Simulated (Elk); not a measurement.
## Which kernel shows the exciton? All-electron spectra of SiC (F-43m)

Wanted: ε₂ and ε(0) of SiC (F-43m) at five levels, with cost.

Main program and level: Elk 11.2.3 (patched build); PBE with a scissors shift, linear response and BSE, all-electron APW+lo.

This is a report of a sequence of runs, with most program output left out.

### 1. The structure

Symmetry: F-43m, No. 216, cubic system. The conventional cell has a = 4.358 Å, b = 4.358 Å, c = 4.358 Å, α = 90.00°, β = 90.00°, γ = 90.00°. Si has 4 C at 1.89 Å nearest. Nearest to C lie 4 Si at 1.89 Å. Farther neighbours are not listed.

The cell and positions come from the Crystallography Open Database and are kept as given unless a step says otherwise.

### 2. Ground state

The input, elk.in:

```
tasks
  0

xctype
  20

rgkmax
  8.5

gmaxvr
  18.0

lmaxapw
  10

lmaxo
  8

nxlo
  2

lorbcnd
  .true.

autolinengy
  .true.

tshift
  .false.

ngridk
  8 8 8

swidth
  0.0005

maxscl
  80

sppath
  './'

avec
  -0.0000000000 4.1177132256 4.1177132256
  4.1177132256 -0.0000000000 4.1177132256
  4.1177132256 4.1177132256 -0.0000000000

atoms
  2
  'Si.in'
  1
  0.0000000000 0.0000000000 0.0000000000
  'C.in'
  1
  0.2500000000 0.2500000000 0.2500000000
```

On the command line:

```bash
OMP_NUM_THREADS=4 elk > log
```

Wall time 26 s (4 threads of Arm Neoverse V1, shared host); peak memory 0.12 GiB.

Gap 1.36 eV, least direct gap 4.55 eV on this mesh.

### 3. TB09 potential

The TB09 potential is fitted to give wider gaps than a GGA at the cost of a density functional; the difference of the two least direct gaps sets the scissors shift.

elk.in: that of step 2 with these lines changed.

```diff
@@ -4,3 +4,3 @@
 xctype
-  20
+  100 208 12
 
@@ -18,9 +18,3 @@
 
-nxlo
-  2
-
 lorbcnd
-  .true.
-
-autolinengy
   .true.
@@ -37,3 +31,12 @@
 maxscl
-  80
+  35
+
+mixtype
+  3
+
+epspot
+  1.e-5
+
+epsengy
+  1.0
```

On the command line:

```bash
OMP_NUM_THREADS=4 elk > log
```

Elapsed: 66 s, on 4 threads; peak memory 0.12 GiB.

Gap 2.34 eV, least direct gap 5.35 eV on this mesh. The potential's own target was not met, but the gap had settled. The shift taken is 0.807 eV.

### 4. Shifted mesh for spectra

Spectra converge faster on a mesh shifted off the symmetry points, so the states are solved again there.

elk.in: that of step 3 with these lines changed.

```diff
@@ -4,3 +4,3 @@
 xctype
-  100 208 12
+  20
 
@@ -18,3 +18,9 @@
 
+nxlo
+  2
+
 lorbcnd
+  .true.
+
+autolinengy
   .true.
@@ -25,3 +31,3 @@
 ngridk
-  8 8 8
+  4 4 4
 
@@ -31,12 +37,9 @@
 maxscl
-  35
+  80
 
-mixtype
-  3
+vkloff
+  0.05 0.15 0.25
 
-epspot
-  1.e-5
-
-epsengy
-  1.0
+nempty
+  10
```

On the command line:

```bash
OMP_NUM_THREADS=4 elk > log
```

Wall time 38 s (4 threads); peak memory 0.13 GiB; 2.4 min of CPU time.

Gap 1.52 eV, least direct gap 4.64 eV on this mesh.

### 5. Independent particles

The simplest spectrum: a sum over transitions, no local fields.

elk.in: that of step 4 with these lines changed.

```diff
@@ -1,3 +1,4 @@
 tasks
-  0
+  120
+  121
 
@@ -33,8 +34,2 @@
 
-swidth
-  0.0005
-
-maxscl
-  80
-
 vkloff
@@ -44,2 +39,20 @@
   10
+
+swidth
+  0.00551
+
+scissor
+  0.02965
+
+gmaxrf
+  2.5
+
+wplot
+  287 100 0
+  0.0 0.5274
+
+optcomp
+  1 1
+  2 2
+  3 3
```

On the command line:

```bash
OMP_NUM_THREADS=4 elk > log
```

The job ended after 1.1 s (4 threads; peak memory 0.08 GiB).

ε(0) = 7.69, tallest peak 34.0 at 7.30 eV.

### 6. RPA with local fields

Local fields come in through the Hartree kernel.

elk.in: that of step 5 with these lines changed.

```diff
@@ -1,4 +1,3 @@
 tasks
-  120
-  121
+  320
 
@@ -47,3 +46,3 @@
 gmaxrf
-  2.5
+  1.5
 
@@ -57,2 +56,5 @@
   3 3
+
+fxctype
+  1
```

On the command line:

```bash
OMP_NUM_THREADS=4 elk > log
```

Elapsed: 1.6 s, on 4 threads; peak memory 0.09 GiB.

ε(0) = 7.34, tallest peak 33.8 at 7.35 eV.

### 7. Bootstrap kernel

The bootstrap kernel is long-ranged and tied to the screening, and can bind an exciton.

elk.in: that of step 6 with these lines changed.

```diff
@@ -58,3 +58,3 @@
 fxctype
-  1
+  210
```

On the command line:

```bash
OMP_NUM_THREADS=4 elk > log
```

The job ended after 1.6 s (4 threads; peak memory 0.09 GiB).

ε(0) = 8.13, tallest peak 38.7 at 7.10 eV.

### 8. Adiabatic LDA kernel

A local kernel lacks the 1/q² term that binds excitons in a solid.

elk.in: that of step 7 with these lines changed.

```diff
@@ -58,3 +58,3 @@
 fxctype
-  210
+  3
```

On the command line:

```bash
OMP_NUM_THREADS=4 elk > log
```

Run time: 2.2 s. Hardware: 4 threads; peak memory 0.09 GiB; 6.1 s of CPU time.

ε(0) = 7.45, tallest peak 33.9 at 7.35 eV.

### 9. Inverse dielectric matrix

The static inverse dielectric matrix screens the electron-hole attraction in the next steps.

elk.in: that of step 8 with these lines changed.

```diff
@@ -1,3 +1,3 @@
 tasks
-  320
+  180
 
@@ -46,3 +46,3 @@
 gmaxrf
-  1.5
+  2.5
 
@@ -56,5 +56,2 @@
   3 3
-
-fxctype
-  3
```

On the command line:

```bash
OMP_NUM_THREADS=4 elk > log
```

Wall time 17 s (4 threads); peak memory 0.09 GiB.

### 10. BSE

Light makes an electron and a hole together. The Bethe-Salpeter equation adds their screened attraction and their exchange, in a window of bands around the gap.

elk.in: that of step 9 with these lines changed.

```diff
@@ -1,3 +1,5 @@
 tasks
-  180
+  185
+  186
+  187
 
@@ -57,2 +59,8 @@
 
+nvbse
+  3
+
+ncbse
+  3
+
 sppath
```

On the command line:

```bash
OMP_NUM_THREADS=4 elk > log
```

Wall time 26 s (4 threads); peak memory 0.1 GiB; 1.9 min of CPU time.

ε(0) = 8.31, tallest peak 40.4 at 6.25 eV; lowest state 4.991 eV.

Broadening 0.15 eV; scissors 0.81 eV from TB09; shifted mesh; transition window only; mean of xx, yy and zz. Limits: finite bands, cutoff and mesh; coarse k mesh; exciton not shown settled in the k mesh. The ε₂, BSE by photon energy; read off at these points:

| photon energy (eV) | ε₂, BSE |
| --- | --- |
| 0.00 | 0 |
| 0.50 | 0.0264 |
| 1.00 | 0.0549 |
| 1.50 | 0.0883 |
| 2.00 | 0.130 |
| 2.50 | 0.188 |
| 3.00 | 0.274 |
| 3.50 | 0.418 |
| 4.00 | 0.711 |
| 4.50 | 1.61 |
| 5.00 | 10.5 |
| 5.20 | 12.9 |
| 5.50 | 9.25 |
| 6.00 | 27.3 |
| 6.25 | 40.4 |
| 6.50 | 38.9 |
| 7.00 | 15.2 |
| 7.50 | 7.43 |
| 8.00 | 6.22 |
| 8.50 | 10.8 |
| 8.60 | 11.0 |
| 9.00 | 6.85 |
| 9.50 | 3.15 |
| 10.00 | 2.74 |
| 10.50 | 2.91 |
| 11.00 | 1.84 |
| 11.50 | 1.42 |
| 12.00 | 1.53 |
| 12.50 | 1.33 |
| 13.00 | 1.07 |
| 13.50 | 1.04 |
| 14.00 | 0.690 |

### 11. BSE, triplet (no exchange term)

elk.in: that of step 10 with these lines changed.

```diff
@@ -65,2 +65,5 @@
 
+hxbse
+  .false.
+
 sppath
```

On the command line:

```bash
OMP_NUM_THREADS=4 elk > log
```

Run time: 18 s. Hardware: 4 threads; peak memory 0.09 GiB.

The lowest triplet lies at 4.958 eV; without spin-orbit coupling triplets are dark, so no spectrum is read.

### 12. BSE, no direct term

elk.in: that of step 11 with these lines changed.

```diff
@@ -65,3 +65,3 @@
 
-hxbse
+hdbse
   .false.
```

On the command line:

```bash
OMP_NUM_THREADS=4 elk > log
```

It took 8.9 s on 4 threads; peak memory 0.1 GiB.

ε(0) = 7.03, tallest peak 32.0 at 7.50 eV; lowest state 5.459 eV.

### 13. BSE, fewer transitions

elk.in: that of step 12 with these lines changed.

```diff
@@ -60,9 +60,6 @@
 nvbse
-  3
+  2
 
 ncbse
-  3
-
-hdbse
-  .false.
+  2
```

On the command line:

```bash
OMP_NUM_THREADS=4 elk > log
```

Run time: 20 s. Hardware: 4 threads; peak memory 0.09 GiB; 87 s of CPU time.

ε(0) = 7.44, tallest peak 37.0 at 6.25 eV; lowest state 4.993 eV.

### 14. BSE, beyond Tamm-Dancoff

elk.in: that of step 13 with these lines changed.

```diff
@@ -60,6 +60,9 @@
 nvbse
-  2
+  3
 
 ncbse
-  2
+  3
+
+bsefull
+  .true.
```

On the command line:

```bash
OMP_NUM_THREADS=4 elk > log
```

Run time: 45 s. Hardware: 4 threads; peak memory 0.12 GiB; 2.7 min of CPU time.

ε(0) = 8.32, tallest peak 40.5 at 6.25 eV; lowest state 4.990 eV.

### 15. BSE, more valence bands than there are

elk.in: that of step 14 with these lines changed.

```diff
@@ -60,3 +60,3 @@
 nvbse
-  3
+  200
 
@@ -64,5 +64,2 @@
   3
-
-bsefull
-  .true.
```

On the command line:

```bash
OMP_NUM_THREADS=4 elk > log
```

Run time: 0.31 s. Hardware: 4 threads; peak memory 0.07 GiB.

The run stopped with an error after 0.31 s.

The program's words: Error(genidxbse): not enough valence states, reduce nvbse

The fault put into this input: more valence bands than there are.

### 16. The spectra together

All on the shifted 4×4×4 mesh, broadened by 0.15 eV. Times are wall times on 4 threads of Arm Neoverse V1, shared host, good to a factor of about two. BSE times leave out the screening step.

```csv
level,ε(0),tallest peak (eV),height,lowest state (eV),binding (eV),time
independent particles,7.69,7.30,34.0,-,-,1.1 s
RPA with local fields,7.34,7.35,33.8,-,-,1.6 s
bootstrap kernel,8.13,7.10,38.7,-,-,1.6 s
adiabatic LDA kernel,7.45,7.35,33.9,-,-,2.2 s
BSE,8.31,6.25,40.4,4.991,0.455,26 s
"BSE, triplet (no exchange term)",-,-,-,4.958,0.489,18 s
"BSE, no direct term",7.03,7.50,32.0,5.459,-0.013,8.9 s
"BSE, fewer transitions",7.44,6.25,37.0,4.993,0.453,20 s
"BSE, beyond Tamm-Dancoff",8.32,6.25,40.5,4.990,0.456,45 s
```

### 17. Summary of results

```json
{
  "PBE gap": "1.36 eV",
  "TB09 gap": "2.34 eV (loop not fully converged; the shift rests on it)",
  "lowest exciton, BSE": "4.99 eV (not settled in the k mesh)",
  "kernel nearest to BSE": "bootstrap kernel"
}
```

**Reading.** Judged by the weight under ε₂ up to 1 eV above the direct gap, bootstrap kernel comes nearest to BSE (36 % of it); the others hold 23 % (independent particles), 21 % (adiabatic LDA kernel) and 20 % (RPA with local fields). BSE puts the lowest exciton at 4.99 eV, 0.46 eV under the least direct gap on this mesh; one mesh cell's Coulomb term is 0.51 eV, so the binding is not shown settled. Local fields lower ε(0) from 7.69 to 7.34. BSE gives 8.31 from its narrow window of bands, against 7.03 without the direct term. No kernel puts its tallest peak under the direct gap; smaller peaks under it are not judged by this test. The variant «triplet (no exchange term)» moves the lowest state by −0.033 eV. The variant «no direct term» moves the lowest state by +0.468 eV. The variant «fewer transitions» moves the lowest state by +0.003 eV. The variant «beyond Tamm-Dancoff» moves the lowest state by under 1 meV. The mesh is coarse, so peak shapes are jagged and only trends between levels carry over. The shifted mesh breaks the symmetry, so axes that should agree can differ.

[Paths, hosts, dates, memory and timing lines, banners, echoed tables and standing remarks are left out of the program output.]

[Logs are printed without paths, hosts, clocks, repeated set-up lines and the standing remarks that a program may print on its own settings, such as how far it seeks lower states.]

[Runs of the session that timed out or met a known fault of the program may be left out.]

[Hosts, paths, dates, database ids (printed as entryN), source tags and the programs' standing remarks are cut or masked in the printed files.]
